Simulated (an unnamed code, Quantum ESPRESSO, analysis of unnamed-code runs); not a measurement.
# Cost and accuracy of the highest mode of the displaced atoms of H_i in YOF (P4/nmm)

Aim: to see which settings move the highest mode of the displaced atoms of H_i in YOF (P4/nmm) at charge +1, by how much and at what price.

Plane-wave PAW DFT in the unnamed code at the zone centre of each supercell. After a relaxation a few atoms at the defect (those nearest to its light atom or its centre) are displaced, the others held, and the harmonic modes are solved. Times come from shared hosts of several kinds and count the displaced-atom runs alone. These are calculated values, not measurements.

Starting site of the defect: antibonding, by O. In the base set-up the atom that carries the highest mode (H) ends with O at 0.98, O at 2.16, O at 2.16, F at 2.20, Y at 2.23, Y at 2.29 and Y at 2.29 Å as nearest neighbours. The structures are local minima reached from one kind of start; other sites or distortions can lie lower, and none is compared here.

## Step 1: Size of the cell

Images of the defect overlap, and the zone centre samples the host's bands coarsely; both fade as cells grow, though unevenly, since the sampling depends on the cell's shape. All at LDA, 420 eV.

```
host atoms (repeat)  highest modes (cm⁻¹)  highest lies on  atoms displaced  wall time × threads                                                                              note
         48 (7.5 Å)        3462, 998, 801  H49, share 0.94                8             82 s × 4                                                                                  
        96 (10.7 Å)        3482, 875, 870  H97, share 0.94                8          6.2 min × 4  unlike the base (H has O 0.98, F 2.15, O 2.21, O 2.21, Y 2.27, Y 2.30, Y 2.30 Å)
```

No other cell keeps the base's structure, so the effect of the cell isn't known, and the base may not be what larger cells hold.

## Step 2: Plane-wave cutoff

The host’s cell is kept, and all else is run anew at each cutoff; differences of energies settle sooner than total energies. 48 host atoms, LDA.

```
cutoff (eV)  highest modes (cm⁻¹)  highest lies on  atoms displaced  wall time × threads  note
        420        3462, 998, 801  H49, share 0.94                8             82 s × 4      
        520       3465, 1001, 797  H49, share 0.94                8            2 min × 4      
        700       3463, 1001, 797  H49, share 0.94                8          2.6 min × 4
```

Against the cutoff it is within about 10 cm⁻¹ of the last value from 420 eV on. The lowest cutoff compared, 420 eV, is off by 1 cm⁻¹.

## Step 3: Another program

The same cell of 48 host atoms and the same functional (LDA) in Quantum ESPRESSO 7.5, with its own relaxed host cell, other potentials and other cutoffs, and force constants from separate displaced runs.

```
                  program, potentials  highest modes (cm⁻¹)  highest lies on  atoms displaced  wall time × threads  note
                     unnamed, own PAW        3462, 998, 801  H49, share 0.94                8             82 s × 4
Quantum ESPRESSO, GBRV 1.5 LDA, 45 Ry        3537, 996, 783  H49, share 0.94                8                    –
```

The other program lies 75 cm⁻¹ from the unnamed code; potentials, lattice constants, where each relaxation ended and which atoms were displaced all go into that.

## Step 4: Number of displaced atoms

A local mode needs only the atoms that take part in it. 48 host atoms, LDA.

```
asked for  highest modes (cm⁻¹)  highest lies on  atoms displaced  wall time × threads  note
        1        3357, 987, 774  H49, share 1.00                1             13 s × 4      
        2        3462, 988, 774  H49, share 0.94                2             23 s × 4      
        4        3462, 990, 788  H49, share 0.94                4             50 s × 4      
        8        3462, 998, 801  H49, share 0.94                8             90 s × 4      
       14        3462, 999, 802  H49, share 0.94               14          2.5 min × 4
```

Against the number of displaced atoms the highest mode is within about 10 cm⁻¹ of the last value from 2 atoms on. The lower modes can settle later.

## Step 5: Outcome

| Item | Value |
| --- | --- |
| spread over the cutoffs, unmarked rows | 3 cm⁻¹ |
| largest distance of the other program from the unnamed code | 75 cm⁻¹ |

**Reading.** No other cell keeps the base's structure, so the effect of the cell isn't known, and the base may not be what larger cells hold. Among the unmarked rows shown, the highest mode of the displaced atoms spans, largest first: the number of displaced atoms (105 cm⁻¹), program and potentials (75 cm⁻¹) and the cutoff (3 cm⁻¹). Each range rests on a few rows, one of which can set it, so near ranges are not ranked by this. With the marked rows counted, the ranges are: size of the cell 20 cm⁻¹; the order can then change. Harmonic modes with the far atoms held. The modes aren't set against the host's spectrum here; a mode inside it is discrete only because the far atoms are held. Rows marked as unlike the base differ from it in neighbours, bond lengths or modes: another site, or the same one much changed. They are left out of the comparisons, so the ranges can understate what a setting does, and which structure lies lower wasn't compared. 4 more set-ups of this series ran and are not shown (cell of 162 atoms, cell of 24 atoms, cutoff 280, cutoff 340): failed, did not pass the tests of state used here, repeated a row, stood alone in its kind, or finished and is held back. With them the ranges can be wider and the order can change.

Wall times in the study that this comes from, which may hold more runs than are used here, on shared hosts:

| program | run | level | formula | atoms | charge | k-mesh | cutoff | hardware | runs | wall time |
| --- | --- | --- | --- | --- | --- | --- | --- | --- | --- | --- |
| unnamed code | relaxation of atoms | LDA | Y16HO16F16; YOF | 48 to 49 | 0 to +1 | 1×1×1 | 420 eV to 700 eV | 4 threads of Intel Xeon Platinum 8488C (Sapphire Rapids) | 7 | 4 to 21 s each |
| unnamed code | relaxation of atoms and bands | LDA | YOF | 6 | 0 | 2×2×2 | 420 eV to 700 eV | 4 threads of Intel Xeon Platinum 8488C (Sapphire Rapids) | 3 | 2.5 to 4.6 s each |
| unnamed code | SCF | LDA | Y16HO16F16; YOF | 6 to 49 | 0 to +1 | 1×1×1 to 7×7×5 | 420 eV to 700 eV | 4 threads of Intel Xeon Platinum 8488C (Sapphire Rapids) | 7 | 0.65 to 47 s each |
| unnamed code | SCF | LDA, spin-polarised | Y16HO16F16 | 49 | 0 | 2×2×2 | 420 eV to 700 eV | 4 threads of Intel Xeon Platinum 8488C (Sapphire Rapids) | 3 | 72 s to 2.2 min each |
| unnamed code | write-host-input (post-processing) | LDA | YOF | 6 | 0 | – | – | 4 threads of Intel Xeon Platinum 8488C (Sapphire Rapids) | 4 | 0.4 to 0.49 s each |
| unnamed code | SCF and bands | LDA | YOF | 6 | 0 | 4×4×4 | 420 eV to 700 eV | 4 threads of Intel Xeon Platinum 8488C (Sapphire Rapids) | 3 | 2.3 to 4.3 s each |
| unnamed code | phonons of some atoms, from a saved state | LDA | Y16HO16F16 | 49 | +1 | 1×1×1 | 420 eV to 700 eV | 4 threads of Intel Xeon Platinum 8488C (Sapphire Rapids) | 7 | 13 s to 2.6 min each |
| unnamed code | cell relaxation | LDA | YOF | 6 | 0 | 7×7×5 | 420 eV | 4 threads of Intel Xeon Platinum 8488C (Sapphire Rapids) | 1 | 12 s |
| unnamed code | DFPT phonons | PBEsol | YOF | 6 | 0 | 6×6×5 | 420 eV | 4 threads of Intel Xeon Platinum 8488C (Sapphire Rapids) | 1 | 29 s |
| unnamed code | place-levels (post-processing) | LDA | Y16HO16F16 | 49 | 0 | – | – | 4 threads of Intel Xeon Platinum 8488C (Sapphire Rapids) | 4 | 0.05 to 0.13 s each |
| unnamed code | SCF | LDA | YOF; Y32HO32F32 | 6 to 97 | 0 to +1 | 1×1×1 to 7×7×5 | 420 eV | 4 threads of AMD EPYC 9R14 (Zen 4) | 4 | 0.56 to 17 s each |
| unnamed code | relaxation of atoms | LDA | YOF; Y32HO32F32 | 12 to 97 | 0 to +1 | 1×1×1 to 2×2×2 | 420 eV | 4 threads of AMD EPYC 9R14 (Zen 4) | 4 | 1.6 to 60 s each |
| unnamed code | write-host-input (post-processing) | LDA | YOF | 6 | 0 | – | – | 4 threads of AMD EPYC 9R14 (Zen 4) | 2 | 0.39 to 0.46 s each |
| unnamed code | SCF | LDA, spin-polarised | Y32HO32F32 | 97 | 0 | 1×1×1 | 420 eV | 4 threads of AMD EPYC 9R14 (Zen 4) | 1 | 38 s |
| unnamed code | SCF and bands | LDA | YOF | 6 | 0 | 7×7×5 | 420 eV | 4 threads of AMD EPYC 9R14 (Zen 4) | 1 | 2.5 s |
| unnamed code | place-levels (post-processing) | LDA | Y32HO32F32 | 97 | 0 | – | – | 4 threads of AMD EPYC 9R14 (Zen 4) | 1 | 0.16 s |
| unnamed code | phonons of some atoms, from a saved state | LDA | Y32HO32F32 | 97 | +1 | 1×1×1 | 420 eV | 4 threads of AMD EPYC 9R14 (Zen 4) | 1 | 6.2 min |
| unnamed code | SCF | LDA | YOF; Y16HO16F16 | 6 to 49 | 0 to +1 | 1×1×1 to 7×7×5 | 520 eV | 4 threads of Intel Xeon 6975P-C (Granite Rapids) | 3 | 0.78 to 42 s each |
| unnamed code | relaxation of atoms | LDA | YOF; Y16HO16F16 | 48 to 49 | 0 to +1 | 1×1×1 | 520 eV | 4 threads of Intel Xeon 6975P-C (Granite Rapids) | 3 | 4.9 to 21 s each |
| unnamed code | write-host-input (post-processing) | LDA | YOF | 6 | 0 | – | – | 4 threads of Intel Xeon 6975P-C (Granite Rapids) | 2 | 0.45 to 0.51 s each |
| unnamed code | relaxation of atoms and bands | LDA | YOF | 6 | 0 | 2×2×2 | 520 eV | 4 threads of Intel Xeon 6975P-C (Granite Rapids) | 1 | 3.6 s |
| unnamed code | SCF | LDA, spin-polarised | Y16HO16F16 | 49 | 0 | 2×2×2 | 520 eV | 4 threads of Intel Xeon 6975P-C (Granite Rapids) | 1 | 2 min |
| unnamed code | SCF and bands | LDA | YOF | 6 | 0 | 4×4×4 | 520 eV | 4 threads of Intel Xeon 6975P-C (Granite Rapids) | 1 | 3.5 s |
| unnamed code | place-levels (post-processing) | LDA | Y16HO16F16 | 49 | 0 | – | – | 4 threads of Intel Xeon 6975P-C (Granite Rapids) | 1 | 0.14 s |
| unnamed code | phonons of some atoms, from a saved state | LDA | Y16HO16F16 | 49 | +1 | 1×1×1 | 520 eV | 4 threads of Intel Xeon 6975P-C (Granite Rapids) | 1 | 2 min |

Each time is that of one step. Some steps read the files of earlier runs, which need not all be listed here.

[Logs are printed without paths, hosts, clocks, repeated set-up lines and the standing remarks that a program may print on its own settings, such as how far it seeks lower states.]

[Hosts, paths, dates, database ids (printed as entryN), source tags and the programs' standing remarks are cut or masked in the printed files.]
